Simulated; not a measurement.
## Collinear magnetic orders of Fe

Aim: find out whether Fe carries moments, and which collinear order costs least.

Main program and level: unnamed code; PBEsol; plane-wave spin-polarised DFT, collinear, default PAW files, self-consistent single point.

The database entry behind the starting cell differs from later determinations by our own check (an axis about 0.7 % long against later determinations), so it need not match the best structure at ambient conditions.

In doubt: warnings of the run leave room for a lower electronic state (step 4), so energies may not be the lowest and differences between runs may mislead.

## Step 1: Set-up

It takes space group Im-3m (No. 229, cubic). The conventional cell has a = 2.886 Å, b = 2.886 Å, c = 2.886 Å, α = 90.00°, β = 90.00°, γ = 90.00°. Fe has 8 Fe at 2.50 Å nearest.

## Step 2: Start 1: ferro +

The first start has every moment pointing the same way.

input.yaml reads:

```yaml
crystal:
  lattice:
    - [-1.443, 1.443, 1.443]
    - [1.443, -1.443, 1.443]
    - [1.443, 1.443, -1.443]
  atoms:
    - { symbol: Fe, position: [0.0, 0.0, 0.0], spin: 2.8 }
magnetization:
  spin_polarized: true
kpoints:
  mp_grid: { grid: [22, 22, 22] }
hamiltonian:
  xc: pbesol
scf:
  occupations: { method: fermi_dirac, width: 0.15 }
checkpoint:
  write: ground.run
  compress: false
  write_wavefunctions: false
  write_every: 100000
```

Started as:

```
$ dft run input.yaml --threads 4 --pin off --max-ram 8192MiB --backend cpu --events-out ev --progress --plain --runs-dir out
```

Numbers of over 12 decimals in the logs are rounded to 6 here.

Log:

```text
Engine: dft, aarch64-unknown-linux-gnu
Pseudopotentials: kind: paw
Pseudopotential: Fe, paw, valence charge 16, recommended cutoff 420 eV (normal), Fe.paw
Functional definition: PBEsol
  exchange = pbesol_x
  correlation = pbesol_c
Crystal: 1 atoms, lattice volume = 12.019 Å³
Basis set: ecut = 420 eV, 225 PW (Γ)
Bands: 14, of which v1, the nominal top of the filled ones, is band 8 counted from 1 (7 counted from 0)
Symmetry: 48 space group operations
Space group: Im-3m (ITA 229), of the structure as read, at distance tolerance 2.3e-5 Å
Magnetic group: BNS 229.140 (UNI 1642), of the structure as read, at distance tolerance 2.3e-5 Å
k-points: 328 of 10648
Non-local potential: Fe, projectors of the file, l = 0: 3, l = 1: 2, l = 2: 3, l = 3: 1
PAW form: soft (Blöchl's): semilocal exchange-correlation on the pseudo side does not see the compensation charge
PAW frozen core: Fe, regenerated for the run's functional, and the local potential with it (the file was generated under x = pbe(κ = 0.804, μ = 0.219515), c = pbe(β = 0.066725))
PAW one-centre angular grid: Fe, 590 points (default); XC on 64 Gauss nodes
Initial density: superposition of atomic densities (chi_scale 0.1, normalization cell)
Starting moments: Σ|m| = 2.8 μB on 1 of 1 site
Initial wavefunctions: pseudopotential atomic-orbital guess
Functional: x = pbesol(κ = 0.804, μ = 0.123457), c = pbesol(β = 0.046)
SCF iter   1: F=—  HF=-4449.040271 eV  |F-HF|=—  |Δ(HF+E_count)|=         —  Δρ=1.13e-1 (↑1.13e-1 ↓5.36e-2)  dr2=1.76e0  dr2_m=2.59e-1  M=2.139 μB ∫|m|=2.172 μB  β_m=0.30  ethr=3.10e-3  ⟨swp⟩=4.6  Hψ=43305  notcnv=0
Mixer restart at iter 1: flushing history
preconditioner: auto → none  [metal: Δε(μ)=0.011 eV  Ē_g=13.904 eV  σ=0.150 eV  W_gap=0.02  n_scr=0 (ndim 8)  ℏωp=30.3 eV  f_vac=0.000  D(μ)=0.97/eV (n_scr^D=12)]
SCF iter   2: F=—  HF=-4448.265436 eV  |F-HF|=—  |Δ(HF+E_count)|=   7.75e-1  Δρ=3.53e-2 (↑3.53e-2 ↓1.63e-2)  dr2=6.03e-2  dr2_m=5.45e-2  M=2.420 μB ∫|m|=2.482 μB  β_m=0.28  ethr=3.10e-3  ⟨swp⟩=3.2  Hψ=23542  notcnv=0  defer=147
SCF iter   3: F=—  HF=-4448.453320 eV  |F-HF|=—  |Δ(HF+E_count)|=   1.88e-1  Δρ=1.53e-2 (↑1.37e-2 ↓1.53e-2)  dr2=3.41e-3  dr2_m=2.04e-2  M=2.350 μB ∫|m|=2.419 μB  β_m=0.57  ethr=3.77e-4  ⟨swp⟩=2.7  Hψ=18504  notcnv=0  defer=147
SCF iter   4: F=—  HF=-4448.775382 eV  |F-HF|=—  |Δ(HF+E_count)|=   3.22e-1  Δρ=6.54e-3 (↑6.54e-3 ↓4.42e-3)  dr2=8.11e-3  dr2_m=1.14e-3  M=2.307 μB ∫|m|=2.404 μB  β_m=0.78  ethr=2.13e-5  ⟨swp⟩=2.1  Hψ=18446  notcnv=0  defer=145
SCF iter   5: F=—  HF=-4448.810147 eV  |F-HF|=—  |Δ(HF+E_count)|=   3.48e-2  Δρ=4.52e-3 (↑4.52e-3 ↓2.89e-3)  dr2=4.61e-3  dr2_m=8.35e-5  M=2.293 μB ∫|m|=2.399 μB  β_m=0.72  ethr=2.13e-5  ⟨swp⟩=2.0  Hψ=14830  notcnv=0  defer=145
SCF iter   6: F=—  HF=-4448.810536 eV  |F-HF|=—  |Δ(HF+E_count)|=   3.89e-4  Δρ=1.03e-3 (↑1.03e-3 ↓7.74e-4)  dr2=5.44e-6  dr2_m=8.83e-5  M=2.277 μB ∫|m|=2.385 μB  β_m=0.86  ethr=2.13e-5  ⟨swp⟩=2.2  Hψ=13265  notcnv=0  defer=147
SCF iter   7: F=—  HF=-4448.810531 eV  |F-HF|=—  |Δ(HF+E_count)|=   5.18e-6  Δρ=2.42e-4 (↑1.09e-4 ↓2.42e-4)  dr2=2.17e-6  dr2_m=3.17e-6  M=2.277 μB ∫|m|=2.385 μB  β_m=0.80  ethr=3.40e-8  ⟨swp⟩=2.0  Hψ=14918  notcnv=0  defer=147
SCF iter   8: F=—  HF=-4448.810532 eV  |F-HF|=—  |Δ(HF+E_count)|=   1.05e-6  Δρ=7.10e-5 (↑7.10e-5 ↓4.34e-5)  dr2=1.02e-7  dr2_m=3.40e-7  M=2.276 μB ∫|m|=2.385 μB  β_m=0.90  ethr=1.35e-8  ⟨swp⟩=2.2  Hψ=11989  notcnv=0  defer=147
SCF iter   9: F=—  HF=-4448.810532 eV  |F-HF|=—  |Δ(HF+E_count)|=   2.53e-8  Δρ=1.09e-5 (↑8.11e-6 ↓1.09e-5)  dr2=3.16e-8  dr2_m=5.79e-10  M=2.276 μB ∫|m|=2.385 μB  β_m=0.94  ethr=6.37e-10  ⟨swp⟩=2.3  Hψ=13577  notcnv=0  defer=147
SCF iter  10: F=-4448.810532 eV  HF=-4448.810532 eV  |F-HF|=1.86e-9  |Δ(HF+E_count)|=   6.19e-9  Δρ=2.84e-6 (↑2.84e-6 ↓2.29e-6)  dr2=2.25e-9  dr2_m=2.83e-11  M=2.276 μB ∫|m|=2.385 μB  ethr=1.98e-10  ⟨swp⟩=1.0  Hψ=22427  notcnv=0
SCF 1 converged in 10 iterations: F = -4448.810532 eV  dr2 = 2.25e-9
  greatest PAW one-centre occupation: 1.002 electrons in one spin orbital (limit 2), on the Fe atom at site 0 (counted from 0), in its partial waves of l = 1
SCF converged after 10 iterations
Magnetization: 2.2762 μB (9.1381 up, 6.8619 down)
Absolute magnetization: 2.3849 μB (∫|ρ↑−ρ↓|, with the PAW one-centre terms)
Spin contamination: 0.0382 ħ² per cell (⟨S²⟩ above its minimum at these occupations)
Per-site moments (μB) at R_I (Å): [(2.319433, 1.030982)]
Free energy (F): -4448.810532 eV
Harris-Foulkes:  -4448.810532 eV  (|F-HF|=1.86e-9)
Internal energy: -4448.734207 eV  (E = F + TS)
E sigma→0 (E₀):  -4448.772370 eV
Entropy (-TS):   -0.076324 eV (-76.324 meV/atom)
Fermi energy:    17.157625 eV
--- Per-component energies (eV) ---
  E_band       = -230.892591
  E_kinetic    = 348.862652
  E_local      = -2133.050698  (includes V_loc(G=0)·N_el)
  E_nonlocal   = 220.563707
  E_hartree    = 890.522373
  E_xc         = -116.425063
  E_vxc        = -150.504877  (∫ρ·V_xc dr)
  E_paw        = -1335.177296  (= ΣΔE_a)
  E_vpaw       = -297.806145  (= ΣTr[D̂ρ^β])
  E_aug_tail   = 0.000878  (compensation charges beyond the density's cutoff)
  E_ewald      = -2324.209962
  E_core_change = 0.179202  (= ΣΔE_core)
  E_smearing   = -0.076324  (= −TS)
  E_closure    = -0.000000  (closes the sum)
  Σ components = -4448.810532   (vs F -4448.810532, Δ=0.00e0)
```

Elapsed: 2.9 s, on 4 threads of Arm Neoverse V1, shared host; peak memory 0.36 GiB.

Site moment by atom:

| atom | site moment (μB) |
| --- | --- |
| Fe1 | 2.32 |

The run ends ferromagnetic, with moments up to 2.32 μB.

## Step 3: Order 2, typed as antiferro q=(1/2,1/2,1/2) +−

Wavevectors q are in fractions of the reciprocal vectors of the first cell as typed.

Opposed moments come next; the k mesh has the same density, so that energies compare.

The cell is doubled to 2 atoms to hold this order.

input.yaml, the sections that differ from step 2:

```yaml
crystal:
  lattice:
    - [-2.886, 2.886, 2.886]
    - [0.0, 0.0, 2.886]
    - [0.0, 2.886, 0.0]
  atoms:
    - { symbol: Fe, position: [0.0, 0.0, 0.0], spin: 2.8 }
    - { symbol: Fe, position: [0.5, 0.0, 0.0], spin: -2.8 }
kpoints:
  mp_grid: { grid: [11, 22, 22] }
# magnetization, hamiltonian, scf, checkpoint: as in step 2
```

Log:

```text
[...]
Crystal: 2 atoms, lattice volume = 24.037 Å³
Basis set: ecut = 420 eV, 461 PW (Γ)
Bands: 23, of which v1, the nominal top of the filled ones, is band 16 counted from 1 (15 counted from 0)
[... 1 set-up line as in the run before ...]
[...]
k-points: 182 of 5324
[...]
Starting moments: Σ|m| = 5.6 μB on 2 of 2 sites
Starting magnetic order: antiferromagnet; a translation exchanges its spin sublattices: spin-degenerate at every k-point
[...]
SCF iter   1: F=—  HF=-8897.565659 eV  |F-HF|=—  |Δ(HF+E_count)|=         —  Δρ=1.09e-1 (↑1.09e-1 ↓1.09e-1)  dr2=3.10e0  dr2_m=1.57e0  M=0.000 μB ∫|m|=3.820 μB  β_m=0.30  ethr=3.10e-3  ⟨swp⟩=4.4  Hψ=15097  notcnv=0
[...]
SCF iter  11: F=-8896.837636 eV  HF=-8896.837636 eV  |F-HF|=7.29e-10  |Δ(HF+E_count)|=   5.78e-9  Δρ=1.24e-6 (↑1.24e-6 ↓1.24e-6)  dr2=9.07e-10  dr2_m=9.47e-12  M=0.000 μB ∫|m|=3.651 μB  ethr=3.59e-11  ⟨swp⟩=1.2  Hψ=11225  notcnv=0
SCF 1 converged in 11 iterations: F = -8896.837636 eV  dr2 = 9.07e-10
[...]
Starting moments: Σ|m| = 5.6 μB on 2 of 2 sites; this step starts from the density that it was given
[...]
the translation (0.5, 0, 0) carries every atom to within crystal.symmetry.tolerance of an atom of its element with the starting moment reversed, but both spin channels are solved: the run starts from a saved state that isn't shown to keep it, or this solve from the single point that its walk made first
iter 1 solved again at ethr=2.83e-12 eV; its pass at ethr=3.13e-6 eV (dr2=9.05e-10 eV) is discarded
[...]
SCF iter   7: F=-8897.621061 eV  HF=-8897.621061 eV  |F-HF|=1.05e-8  |Δ(HF+E_count)|=  1.09e-11  Δρ=5.33e-6 (↑5.33e-6 ↓1.59e-6)  dr2=1.16e-8  dr2_m=1.13e-9  M=-4.552 μB ∫|m|=4.770 μB  ethr=3.66e-11  ⟨swp⟩=1.0  Hψ=21308  notcnv=0
SCF 2 converged in 7 iterations: F = -8897.621061 eV  dr2 = 1.16e-8
[...]
SCF iter   4: F=—  HF=-8897.621538 eV  |F-HF|=—  |Δ(HF+E_count)|=   9.95e-4  Δρ=4.44e-3 (↑4.44e-3 ↓2.04e-3)  dr2=1.06e-2  dr2_m=3.55e-4  M=-4.547 μB ∫|m|=4.763 μB  ethr=3.13e-6  ⟨swp⟩=1.0  Hψ=27106  notcnv=0
this SCF's setup event announced max_iter 4: a cap that the engine derives, which gives way to 182 iterations because this look along open shells stands lower than the state that it set out from. From here on the SCF can send more iterations than it announced.
SCF iter   5: F=—  HF=-8897.621061 eV  |F-HF|=—  |Δ(HF+E_count)|=   4.77e-4  Δρ=6.77e-5 (↑6.77e-5 ↓4.88e-5)  dr2=8.71e-7  dr2_m=6.26e-7  M=-4.552 μB ∫|m|=4.770 μB  ethr=3.13e-6  ⟨swp⟩=1.0  Hψ=18200  notcnv=0
[...]
SCF iter   7: F=-8897.621061 eV  HF=-8897.621061 eV  |F-HF|=4.70e-9  |Δ(HF+E_count)|=  7.09e-11  Δρ=2.64e-6 (↑2.64e-6 ↓2.30e-6)  dr2=1.81e-9  dr2_m=3.22e-10  M=-4.552 μB ∫|m|=4.770 μB  ethr=5.64e-12  ⟨swp⟩=1.4  Hψ=29994  notcnv=0
SCF 3 converged in 7 iterations: F = -8897.621061 eV  dr2 = 1.81e-9
[...]
SCF iter   2: F=-8897.621061 eV  HF=-8897.621061 eV  |F-HF|=5.68e-8  |Δ(HF+E_count)|=   1.52e-9  Δρ=1.05e-5 (↑1.05e-5 ↓4.88e-6)  dr2=6.47e-8  dr2_m=1.82e-9  M=-4.552 μB ∫|m|=4.770 μB  ethr=5.14e-12  ⟨swp⟩=3.1  Hψ=18107  notcnv=0
SCF 4 converged in 2 iterations: F = -8897.621061 eV  dr2 = 6.47e-8
WARN: the starting moments were not kept: 1 of 2 ended reversed and 1 kept their direction, counting a site from 0.1 of the cell's largest site moment. The largest reversed, site 0 (counted from 0, in the order of the report's site_moments_mub), started with +2.8 μB and closes at -2.3e0 μB in its sphere. The starting moments cancel, and the net magnetisation is 4.6e0 μB in size, over 0.1 of its absolute magnetisation [...]
SCF converged after 2 iterations
Magnetization: -4.5523 μB (13.7238 up, 18.2762 down)
Absolute magnetization: 4.7704 μB (∫|ρ↑−ρ↓|, with the PAW one-centre terms)
[...]
Per-site moments (μB) at R_I (Å): [(-2.319461, 1.030982), (-2.319388, 1.030982)]
Free energy (F): -8897.621061 eV
[...]
Internal energy: -8897.468412 eV  (E = F + TS)
E sigma→0 (E₀):  -8897.544736 eV
Entropy (-TS):   -0.152649 eV (-76.324 meV/atom)
Fermi energy:    17.157658 eV
[...]
--- Band table (eV; the first three rows and the last of 364) ---
  k-point 0 ↑: bands = [... 12 lower, 16.9315, 16.9315, 18.7957, 18.7957, 19.4825, 19.4825, 19.4825, 26.8261, ... 3 higher]
  k-point 1 ↑: bands = [... 12 lower, 16.9270, 16.9788, 18.7660, 18.7976, 19.3570, 19.3880, 19.4882, 26.6007, ... 3 higher]
  k-point 2 ↑: bands = [... 12 lower, 16.9084, 17.1185, 18.6878, 18.8038, 19.0174, 19.1215, 19.5048, 26.0164, ... 3 higher]
  k-point 181 ↓: bands = [... 12 lower, 14.1429, 14.1429, 16.2812, 16.2812, 16.2827, 16.2828, 24.4325, 24.4325, ... 3 higher]
```

Wall time 57 s (4 threads); peak memory 0.89 GiB.

Site moment by atom:

| atom | site moment (μB) |
| --- | --- |
| Fe1 | -2.32 |
| Fe2 | -2.32 |

The run ends ferromagnetic, with moments up to 2.32 μB; some typed moments turned over.

## Step 4: Run 3 (antiferro q=(0,0,1/2) +−)

A self-consistent run from these starting moments shows which magnetic state they lead to.

This order needs a doubled cell of 2 atoms.

This run holds the same structure in another cell (a 4.999 → 2.499 Å, b 2.886 → 2.499 Å, c 2.886 → 4.999 Å, α 90.0 → 109.5°, β 54.7 → 109.5°, γ 54.7 → 109.5°).

input.yaml, the sections that differ from step 3:

```yaml
crystal:
  lattice:
    - [-1.443, 1.443, 1.443]
    - [1.443, -1.443, 1.443]
    - [2.886, 2.886, -2.886]
  atoms:
    - { symbol: Fe, position: [0.0, 0.0, 0.0], spin: 2.8 }
    - { symbol: Fe, position: [0.0, 0.0, 0.5], spin: -2.8 }
kpoints:
  mp_grid: { grid: [22, 22, 11] }
# magnetization, hamiltonian, scf, checkpoint: as in step 3
```

Log:

```text
[...]
Crystal: 2 atoms, lattice volume = 24.037 Å³
Basis set: ecut = 420 eV, 459 PW (Γ)
Bands: 23, of which v1, the nominal top of the filled ones, is band 16 counted from 1 (15 counted from 0)
Symmetry: 8 space group operations
[...]
k-points: 798 of 5324
[...]
Starting moments: Σ|m| = 5.6 μB on 2 of 2 sites
[...]
SCF converged after 9 iterations
Magnetization: 0.0000 μB (16.0000 up, 16.0000 down)
Absolute magnetization: 4.2855 μB (∫|ρ↑−ρ↓|)
[...]
Per-site moments (μB) at R_I (Å): [(2.076439, 1.030982), (-2.076439, 1.030982)]
Free energy (F): -8897.228240 eV
[...]
Internal energy: -8896.991877 eV  (E = F + TS)
E sigma→0 (E₀):  -8897.110059 eV
Entropy (-TS):   -0.236363 eV (-118.181 meV/atom)
Fermi energy:    17.444821 eV
[...]
```

Elapsed: 11 s, on 4 threads; peak memory 0.83 GiB.

Site moment by atom:

| atom | site moment (μB) |
| --- | --- |
| Fe1 | 2.08 |
| Fe2 | -2.08 |

The run ends antiferromagnetic, with moments up to 2.08 μB, 196 meV an atom above the first run in free energy.

## Step 5: The states side by side

Lowest of the starts tried; no proof of the ground state; «order kept» is no where a typed moment turned over or fell under 0.15 μB. Ranking, by row:

| typed order | final state | order kept | energy over the lowest (meV an atom) | energy (meV a magnetic atom) | largest moment (μB) | net moment (μB a cell) | atoms |
| --- | --- | --- | --- | --- | --- | --- | --- |
| ferro + | ferromagnetic | yes | 0 | 0 | 2.319 | 2.276 | 1 |
| antiferro q=(1/2,1/2,1/2) +- | ferromagnetic | no | 0.001 | 0.001 | 2.319 | -4.552 | 2 |
| antiferro q=(0,0,1/2) +- | antiferromagnetic | yes | 196.4 | 196.4 | 2.076 | 0 | 2 |

## Step 6: Outcome

- lowest state found: ferromagnetic (typed ferro +)
- largest site moment in that state: 2.32 μB
- net moment a cell in that state: 2.28 μB
- next state: antiferromagnetic, 196 meV a magnetic atom higher

In words: Of the runs that finished, the ferromagnetic state from the start «ferro +» lies lowest, with moments up to 2.32 μB, 196 meV a magnetic atom below the next, an antiferromagnetic state. 1 of 3 starts lost or turned typed moments, so their energies belong to the state reached, not the one typed.

To bear in mind: Only free energies at a smearing of 0.15 eV are compared; with states at the Fermi level the differences shift at zero width. Only 2 distinct end states were reached, which is no proof of the ground state: further patterns and wavevectors are not in the ranking. The cell is a database entry; whether it is the phase that this substance takes at low temperature was not checked, so the results belong to this structure alone.

[Logs and program files are shortened in this print: banners, set-up blocks, solver, clock and traceback lines can be left out without a mark of their own.]

[Logs are printed without paths, hosts, clocks, repeated set-up lines and the standing remarks that a program may print on its own settings, such as how far it seeks lower states.]

[Hosts, paths, dates, database ids (printed as entryN), source tags and the programs' standing remarks are cut or masked in the printed files.]

[Where a cell is said to come from a database of computed structures, the database is the Materials Project.]
